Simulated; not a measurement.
## How fast states decay through KI

Aim: the decay constants that govern tunnelling through KI.

Main program and level: unnamed code; PBE DFT, plane waves, PAW files, in the first sound run; inputs show where later runs differ.

Report form: the programs' logs are mostly left out.

## Step 1: The structure

The structure is cubic, space group Pm-3m (No. 221). The conventional cell has a = 4.291 Å, b = 4.291 Å, c = 4.291 Å, α = 90.00°, β = 90.00°, γ = 90.00°. Nearest to K lie 8 I at 3.72 Å. Nearest to I lie 8 K at 3.72 Å. Farther neighbours and most contacts between anions are not listed.

## Step 2: The bulk crystal and its band edges

The energy window and the wavevectors of the next steps follow from the band edges, so these are searched first, off the mesh as well.

The input, input.yaml:

```yaml
crystal:
  lattice:
    - [4.29119666, 0.0, 0.0]
    - [0.0, 4.29119666, 0.0]
    - [0.0, 0.0, 4.29119666]
  atoms:
    - { symbol: K, position: [0.0, 0.0, 0.0] }
    - { symbol: I, position: [0.5, 0.5, 0.5] }
kpoints:
  mp_grid: { grid: [5, 5, 5] }
  band_path: { path: [VBM, CBM], npoints: 30 }
scf:
  occupations: { method: fixed }
hamiltonian:
  xc: pbe
output:
  eigenvalues: true
```

Command:

```sh
$ dft run input.yaml --threads 2 --pin off --max-ram 4096MiB --backend cpu --events-out ev --progress --plain --runs-dir out
```

Wall time 5.4 s (2 threads of Arm Neoverse N1, shared host); peak memory 0.27 GiB; 7.9 s of CPU time.

Numbers from this step:

```
free energy         : -9053.5525 eV
Fermi energy        : 3.820 eV
gap on the k-mesh   : 3.390 eV
gap on path         : 3.333 eV, by band count; negative where bands overlap
direct gap on path  : 3.693 eV
edge places on path : 0, 1.035 1/A along the path
```

The electronic bands at the labelled points (eV, zero at the Fermi level (highest filled level under fixed occupations); # counts the bands kept):

```csv
point,#1,#2,#3,#4,#5,#6,#7
VBM,-1.65,-1.65,0.06,3.98,5.76,6.86,6.86
halfway,-1.38,-1.10,-0.18,5.10,5.56,6.76,7.51
CBM,-0.30,-0.30,-0.30,3.39,4.83,4.83,8.43
```

The searched edges give 3.33 eV, under the 3.39 eV of the mesh, which misses an edge.

## Step 3: Decaying states in the gap, plane (110), k-mesh 7×7×7

This step: PBE DFT, plane waves, PAW files; complex bands by layer matching along the plane's normal.

The same crystal is laid in a cell whose first two vectors span the (110) plane (indices of the standard conventional cell, whose axes can be ordered otherwise than in the bulk input). At fixed energy and wavevector in the plane the solver finds all kz, real and complex. A few wavevectors are listed, (0, 0), (-0.5, -0.5) and (0.5, 0) in units of the plane's reciprocal vectors; the slowest state needn't be among them.

The input, input.yaml:

```yaml
crystal:
  lattice:
    - [4.29119666, 0.0, 0.0]
    - [0.0, 6.0686685154, 0.0]
    - [0.0, 3.0343342577, 3.0343342577]
  atoms:
    - { symbol: K, position: [0.0, 0.0, 0.0] }
    - { symbol: I, position: [0.5, 0.5, 0.0] }
kpoints:
  mp_grid: { grid: [7, 7, 7] }
scf:
  occupations: { method: fixed }
hamiltonian:
  xc: pbe
output:
  eigenvalues: true
  transmission:
    leads: [[0, 0]]
    kpoints: [[0.0, 0.0], [-0.5, -0.5], [0.5, 0.0]]
    e_range: [-1.0, 4.33]
    de: 0.13
```

Elapsed: 51 s, on 2 threads; peak memory 0.53 GiB.

Numbers from this step:

```
free energy                                               : -9053.5541 eV
Fermi energy                                              : 3.844 eV
gap on the k-mesh                                         : 3.364 eV
level to which the leads are filled                       : 1.682 eV from the Fermi level
decay constant at the filling level, zone centre          : 0.2694 Å⁻¹
decay constant at the filling level, slowest listed point : 0.2694 Å⁻¹
```

K parallel (0, 0); values up to 1.5 1/Å, a degenerate pair printed once or twice; energies at which all values exceed this have no row. Im kz of the slowest decaying states against energy, zero at the highest filled level on the SCF mesh:

```csv
energy (eV),decay 1 (Å⁻¹),decay 2 (Å⁻¹),decay 3 (Å⁻¹),decay 4 (Å⁻¹)
-1.00,0.455,0.741,1.06,1.20
-0.74,0.474,0.661,1.03,1.18
-0.61,0.480,0.607,1.02,1.17
-0.35,0.265,0.488,0.494,0.998
-0.09,0.153,0.212,0.491,0.698
0.04,0.0812,0.184,0.255,0.491
0.30,0.224,0.314,0.368,0.489
0.43,0.238,0.335,0.422,0.487
0.69,0.258,0.367,0.480,0.491
0.95,0.269,0.389,0.471,0.532
1.08,0.272,0.396,0.466,0.546
1.34,0.275,0.407,0.454,0.567
1.60,0.272,0.413,0.439,0.581
1.73,0.269,0.414,0.431,0.585
1.99,0.260,0.412,0.413,0.591
2.25,0.245,0.390,0.409,0.592
2.38,0.235,0.379,0.405,0.592
2.64,0.210,0.352,0.395,0.588
2.90,0.175,0.320,0.381,0.582
3.03,0.152,0.303,0.373,0.578
3.29,0.0744,0.261,0.353,0.543
3.42,0.236,0.342,0.518,0.563
3.68,0.172,0.315,0.465,0.550
3.94,0.0391,0.282,0.406,0.535
4.07,0.263,0.373,0.526,0.661
4.33,0.216,0.298,0.508,0.618
```

K parallel (-0.5, -0.5); values up to 1.5 1/Å, a degenerate pair printed once or twice; energies at which all values exceed this have no row. Table of Im kz of the slowest decaying states by energy, zero at the highest filled level on the SCF mesh:

```csv
energy (eV),decay 1 (Å⁻¹),decay 2 (Å⁻¹),decay 3 (Å⁻¹),decay 4 (Å⁻¹)
-1.00,0.0176,0.450,1.29,1.30
-0.74,0.481,1.28,1.28,-
-0.61,0.492,1.27,1.28,-
-0.35,0.508,1.26,1.27,-
-0.09,0.516,1.24,1.27,-
0.04,0.0398,0.519,1.23,1.26
0.30,0.200,0.520,1.20,1.26
0.43,0.238,0.520,1.19,1.25
0.69,0.291,0.516,1.17,1.25
0.95,0.329,0.509,1.15,1.24
1.08,0.343,0.504,1.14,1.23
1.34,0.367,0.493,1.12,1.22
1.60,0.384,0.479,1.09,1.21
1.73,0.390,0.470,1.08,1.21
1.99,0.400,0.452,1.06,1.20
2.25,0.406,0.429,1.03,1.19
2.38,0.408,0.417,1.02,1.18
2.64,0.388,0.409,0.991,1.17
2.90,0.355,0.407,0.964,1.16
3.03,0.335,0.405,0.950,1.15
3.29,0.290,0.398,0.922,1.14
3.42,0.262,0.394,0.907,1.14
3.68,0.191,0.383,0.877,1.10
3.94,0.0435,0.368,0.846,1.06
4.07,0.360,0.830,1.04,1.10
4.33,0.340,0.797,0.995,1.09
```

K parallel (0.5, 0); values up to 1.5 1/Å, a degenerate pair printed once or twice; energies at which all values exceed this have no row. Table of Im kz of the slowest decaying states by energy, zero at the highest filled level on the SCF mesh:

```csv
energy (eV),decay 1 (Å⁻¹),decay 2 (Å⁻¹),decay 3 (Å⁻¹),decay 4 (Å⁻¹)
-1.00,0.485,1.25,1.38,-
-0.74,0.514,1.23,1.37,-
-0.48,0.533,1.21,1.35,-
-0.22,0.0910,0.103,0.546,1.20
0.04,0.248,0.282,0.553,1.18
0.30,0.324,0.369,0.557,1.17
0.56,0.375,0.426,0.557,1.16
0.82,0.412,0.466,0.555,1.15
1.08,0.439,0.493,0.551,1.14
1.34,0.461,0.511,0.544,1.13
1.60,0.476,0.522,0.536,1.12
1.99,0.492,0.520,0.527,1.12
2.25,0.499,0.506,0.525,1.10
2.51,0.491,0.503,0.518,1.07
2.77,0.474,0.504,0.508,1.04
3.03,0.454,0.495,0.503,0.969
3.29,0.432,0.478,0.500,0.874
3.55,0.407,0.458,0.494,0.797
3.81,0.379,0.435,0.487,0.729
4.07,0.346,0.407,0.478,0.664
4.33,0.307,0.375,0.467,0.599
```

At the listed wavevectors the last open channel is at -0.09 eV and the next at +3.42 eV on the grid. At +1.73 eV, the grid energy nearest the filling level (the middle of the gap on the SCF mesh), the slowest state at the listed wavevectors decays with κ = 0.269 Å⁻¹, its amplitude falling by e over 3.7 Å. Through 1 nm of this crystal that state's transmission falls by exp(−2 × 0.269 Å⁻¹ × 10 Å) = 0.0046.

## Step 4: Decay over the two-dimensional zone

The listed points could miss the slowest state, so one energy near mid-gap is solved on a mesh of 10×10.

input.yaml, the sections that differ from step 3:

```yaml
output:
  eigenvalues: true
  transmission: { leads: [[0, 0]], kmesh: [10, 10], e_range: [1.67, 1.68], de: 0.05 }
# crystal, kpoints, scf, hamiltonian: as in step 3
```

Elapsed: 68 s, on 2 threads; peak memory 0.52 GiB; 1.9 min of CPU time.

Numbers from this step:

```yaml
least_decay_constant_on_the_mesh: 0.271 Å⁻¹
```

Slowest decay constant (1/Å; 0 where a channel is open) over k1 and k2. At 1.6700 eV from the Fermi level.

Ten even steps from '_' (0.271) to '@' (0.596):
```
--====++******++====
====================
++++====------====++
****==--::::::--==**
****==::______::==**
****==--::::::--==**
++++====------====++
====================
--====++******++====
--==**%%@@@@@@%%**==
```
Columns: k1 (b1) from -0.5 to 0.4; rows upwards: k2 (b2) from -0.5 to 0.4.

The least value on the mesh is 0.271 Å⁻¹ at +1.67 eV. At that energy the listed points give about 0.271 Å⁻¹ by interpolation, so the mesh holds no clearly slower state.

## Step 5: Complex bands, plane (111), k-mesh 9×9×9

The same for the (111) plane, at (0, 0) and (0, -0.5), to see how the decay depends on direction.

The input, input.yaml:

```yaml
crystal:
  lattice:
    - [6.0686685154, 0.0, 0.0]
    - [3.0343342577, 5.2556211015, 0.0]
    - [0.0, 3.503747401, 2.4775235468]
  atoms:
    - { symbol: K, position: [0.0, 0.0, 0.0] }
    - { symbol: I, position: [0.5, 0.0, 0.5] }
kpoints:
  mp_grid: { grid: [9, 9, 9] }
scf:
  occupations: { method: fixed }
hamiltonian:
  xc: pbe
output:
  eigenvalues: true
  transmission:
    leads: [[0, 0]]
    kpoints: [[0.0, 0.0], [0.0, -0.5]]
    e_range: [-1.0, 4.33]
    de: 0.09
```

Run time: 1.7 min. Hardware: 2 threads; peak memory 0.78 GiB; 3 min of CPU time.

Numbers from this step:

| Quantity | Value |
| --- | --- |
| free energy | -9053.5542 eV |
| Fermi energy | 3.856 eV |
| gap on the k-mesh | 3.353 eV |
| level to which the leads are filled | 1.676 eV from the Fermi level |
| decay constant at the filling level, zone centre | 0.2794 Å⁻¹ |
| decay constant at the filling level, slowest listed point | 0.2794 Å⁻¹ |

K parallel (0, 0); values up to 1.5 1/Å, a degenerate pair printed once or twice; energies at which all values exceed this have no row. Table of Im kz of the slowest decaying states by energy, zero at the highest filled level on the SCF mesh:

```csv
energy (eV),decay 1 (Å⁻¹),decay 2 (Å⁻¹),decay 3 (Å⁻¹),decay 4 (Å⁻¹)
-1.00,0.400,1.08,1.46,-
-0.82,0.427,1.07,1.44,-
-0.55,0.454,1.06,1.42,-
-0.37,0.466,1.05,1.40,-
-0.19,0.137,0.213,0.475,1.05
-0.01,0.191,0.300,0.481,1.04
0.08,0.209,0.331,0.484,1.04
0.26,0.237,0.377,0.488,1.03
0.53,0.263,0.423,0.491,1.02
0.71,0.274,0.444,0.491,1.01
0.89,0.281,0.459,0.491,1.00
1.16,0.286,0.474,0.488,0.992
1.34,0.286,0.480,0.485,0.983
1.52,0.284,0.481,0.483,0.973
1.79,0.276,0.474,0.483,0.958
1.97,0.268,0.469,0.480,0.948
2.15,0.257,0.462,0.475,0.937
2.42,0.236,0.451,0.464,0.919
2.60,0.217,0.442,0.454,0.906
2.78,0.194,0.433,0.443,0.892
3.05,0.146,0.417,0.422,0.871
3.23,0.0952,0.406,0.406,0.856
3.50,0.377,0.386,0.831,0.962
3.68,0.355,0.372,0.813,0.939
3.86,0.329,0.356,0.794,0.916
4.13,0.283,0.329,0.763,0.881
4.31,0.245,0.308,0.74,0.857
```

K parallel (0, -0.5); values up to 1.5 1/Å, a degenerate pair printed once or twice; energies at which all values exceed this have no row. The Im kz of the slowest decaying states by energy, zero at the highest filled level on the SCF mesh:

```csv
energy (eV),decay 1 (Å⁻¹),decay 2 (Å⁻¹),decay 3 (Å⁻¹),decay 4 (Å⁻¹)
-1.0000,0.476,0.784,1.03,1.11
-0.7300,0.499,0.737,1.01,1.09
-0.4600,0.514,0.682,0.989,1.06
-0.2800,0.520,0.635,0.978,1.04
-0.0100,0.283,0.391,0.503,0.527
0.2600,0.219,0.391,0.484,0.530
0.5300,0.300,0.468,0.504,0.530
0.7100,0.335,0.511,0.512,0.529
0.9800,0.370,0.520,0.526,0.571
1.2500,0.392,0.521,0.524,0.640
1.5200,0.403,0.515,0.525,0.712
1.7900,0.405,0.509,0.522,0.706
1.9700,0.401,0.504,0.520,0.700
2.2400,0.390,0.496,0.514,0.689
2.5100,0.372,0.488,0.507,0.676
2.7800,0.346,0.478,0.498,0.660
2.9600,0.325,0.471,0.491,0.648
3.2300,0.284,0.458,0.479,0.628
3.5000,0.230,0.443,0.465,0.606
3.7700,0.147,0.426,0.449,0.581
4.0400,0.406,0.431,0.553,0.658
4.2200,0.391,0.417,0.532,0.634
```

At the listed wavevectors the last open channel is at -0.01 eV and the next at +3.41 eV on the grid. At +1.70 eV, the grid energy nearest the filling level (the middle of the gap on the SCF mesh), the slowest state at the listed wavevectors decays with κ = 0.279 Å⁻¹, its amplitude falling by e over 3.6 Å; the first such run, plane (110), gave 0.269 Å⁻¹.

## Step 6: Band edges at another level

Against step 2, at the same geometry, the functional changes.

Total energies of two functionals don't compare.

This step: PBEsol DFT, plane waves, PAW files.

The edges again with PBEsol, at the same atoms.

The input, input.yaml:

```yaml
crystal:
  lattice:
    - [4.29119666, 0.0, 0.0]
    - [0.0, 4.29119666, 0.0]
    - [0.0, 0.0, 4.29119666]
  atoms:
    - { symbol: K, position: [0.0, 0.0, 0.0] }
    - { symbol: I, position: [0.5, 0.5, 0.5] }
kpoints:
  mp_grid: { grid: [5, 5, 5] }
  band_path: { path: [VBM, CBM], npoints: 30 }
scf:
  occupations: { method: fixed }
hamiltonian:
  xc: pbesol
output:
  eigenvalues: true
```

It took 6.5 s on 2 threads; peak memory 0.27 GiB; 8 s of CPU time.

Numbers from this step:

| Property | Result |
| --- | --- |
| free energy | -8951.1588 eV |
| Fermi energy | 3.717 eV |
| gap on the k-mesh | 3.244 eV |
| gap on path | 3.186 eV, by band count; negative where bands overlap |
| direct gap on path | 3.552 eV |

The electronic bands at the labelled points (eV, zero at the Fermi level (highest filled level under fixed occupations); # counts the bands kept):

```csv
point,#1,#2,#3,#4,#5,#6,#7
VBM,-1.68,-1.68,0.06,3.88,5.67,6.82,6.82
halfway,-1.41,-1.12,-0.18,4.98,5.47,6.68,7.49
CBM,-0.31,-0.31,-0.31,3.24,4.74,4.74,8.43
```

The searched edges give 3.19 eV, under the 3.24 eV of the mesh, which misses an edge.

## Step 7: Complex bands at another level

This step: PBEsol DFT, plane waves, PAW files; complex bands by layer matching along the plane's normal.

The complex bands at that level, over its own gap, at (0, 0) and (-0.5, -0.5).

The input, input.yaml:

```yaml
crystal:
  lattice:
    - [4.29119666, 0.0, 0.0]
    - [0.0, 6.0686685154, 0.0]
    - [0.0, 3.0343342577, 3.0343342577]
  atoms:
    - { symbol: K, position: [0.0, 0.0, 0.0] }
    - { symbol: I, position: [0.5, 0.5, 0.0] }
kpoints:
  mp_grid: { grid: [7, 7, 7] }
scf:
  occupations: { method: fixed }
hamiltonian:
  xc: pbesol
output:
  eigenvalues: true
  transmission:
    leads: [[0, 0]]
    kpoints: [[0.0, 0.0], [-0.5, -0.5]]
    e_range: [-1.0, 4.19]
    de: 0.13
```

Elapsed: 36 s, on 2 threads; peak memory 0.52 GiB; 60 s of CPU time.

Numbers from this step:

| Quantity | Value |
| --- | --- |
| free energy | -8951.1606 eV |
| Fermi energy | 3.742 eV |
| gap on the k-mesh | 3.218 eV |
| level to which the leads are filled | 1.609 eV from the Fermi level |
| decay constant at the filling level, zone centre | 0.2621 Å⁻¹ |
| decay constant at the filling level, slowest listed point | 0.2621 Å⁻¹ |

K parallel (0, 0); values up to 1.5 1/Å, a degenerate pair printed once or twice; energies at which all values exceed this have no row. Im kz of the slowest decaying states against energy, zero at the highest filled level on the SCF mesh:

```csv
energy (eV),decay 1 (Å⁻¹),decay 2 (Å⁻¹),decay 3 (Å⁻¹),decay 4 (Å⁻¹)
-1.00,0.451,0.737,1.04,1.19
-0.74,0.469,0.657,1.02,1.17
-0.48,0.480,0.527,0.998,1.15
-0.22,0.107,0.149,0.484,0.646
0.04,0.0782,0.181,0.254,0.485
0.30,0.219,0.311,0.365,0.482
0.56,0.243,0.349,0.458,0.477
0.82,0.257,0.374,0.469,0.510
1.08,0.265,0.391,0.458,0.543
1.34,0.266,0.401,0.445,0.564
1.60,0.262,0.406,0.430,0.577
1.73,0.258,0.407,0.421,0.582
1.99,0.247,0.402,0.406,0.587
2.25,0.229,0.379,0.401,0.588
2.51,0.205,0.353,0.392,0.586
2.77,0.170,0.322,0.379,0.582
3.03,0.115,0.286,0.362,0.571
3.29,0.241,0.342,0.523,0.565
3.55,0.180,0.316,0.471,0.553
3.81,0.0688,0.285,0.413,0.538
4.07,0.245,0.346,0.522,0.648
```

K parallel (-0.5, -0.5); values up to 1.5 1/Å, a degenerate pair printed once or twice; energies at which all values exceed this have no row. The Im kz of the slowest decaying states by energy, zero at the highest filled level on the SCF mesh:

```csv
energy (eV),decay 1 (Å⁻¹),decay 2 (Å⁻¹),decay 3 (Å⁻¹),decay 4 (Å⁻¹)
-1.00,0.0172,0.449,1.29,1.30
-0.74,0.479,1.28,1.28,-
-0.48,0.497,1.26,1.28,-
-0.22,0.508,1.24,1.27,-
0.04,0.0382,0.514,1.22,1.27
0.30,0.197,0.515,1.20,1.26
0.56,0.264,0.512,1.18,1.25
0.82,0.308,0.506,1.15,1.25
1.08,0.339,0.497,1.13,1.24
1.34,0.362,0.485,1.11,1.23
1.60,0.379,0.470,1.08,1.22
1.73,0.385,0.461,1.07,1.22
1.99,0.395,0.441,1.05,1.21
2.25,0.401,0.418,1.02,1.20
2.51,0.390,0.403,0.997,1.19
2.77,0.357,0.402,0.971,1.18
3.03,0.318,0.398,0.943,1.17
3.29,0.268,0.391,0.915,1.13
3.55,0.200,0.381,0.885,1.09
3.81,0.0766,0.368,0.855,1.05
4.07,0.351,0.824,1.00,1.12
```

At the listed wavevectors the last open channel is at -0.09 eV and the next at +3.29 eV on the grid. At +1.60 eV, the grid energy nearest the filling level (the middle of the gap on the SCF mesh), the slowest state at the listed wavevectors decays with κ = 0.262 Å⁻¹, its amplitude falling by e over 3.8 Å; the first such run, plane (110), gave 0.269 Å⁻¹ over as many of its listed wavevectors.

(Part 1 of 2 ends here.)

[Logs are printed without paths, hosts, clocks, repeated set-up lines and the standing remarks that a program may print on its own settings, such as how far it seeks lower states.]

[Hosts, paths, dates, database ids (printed as entryN), source tags and the programs' standing remarks are cut or masked in the printed files.]
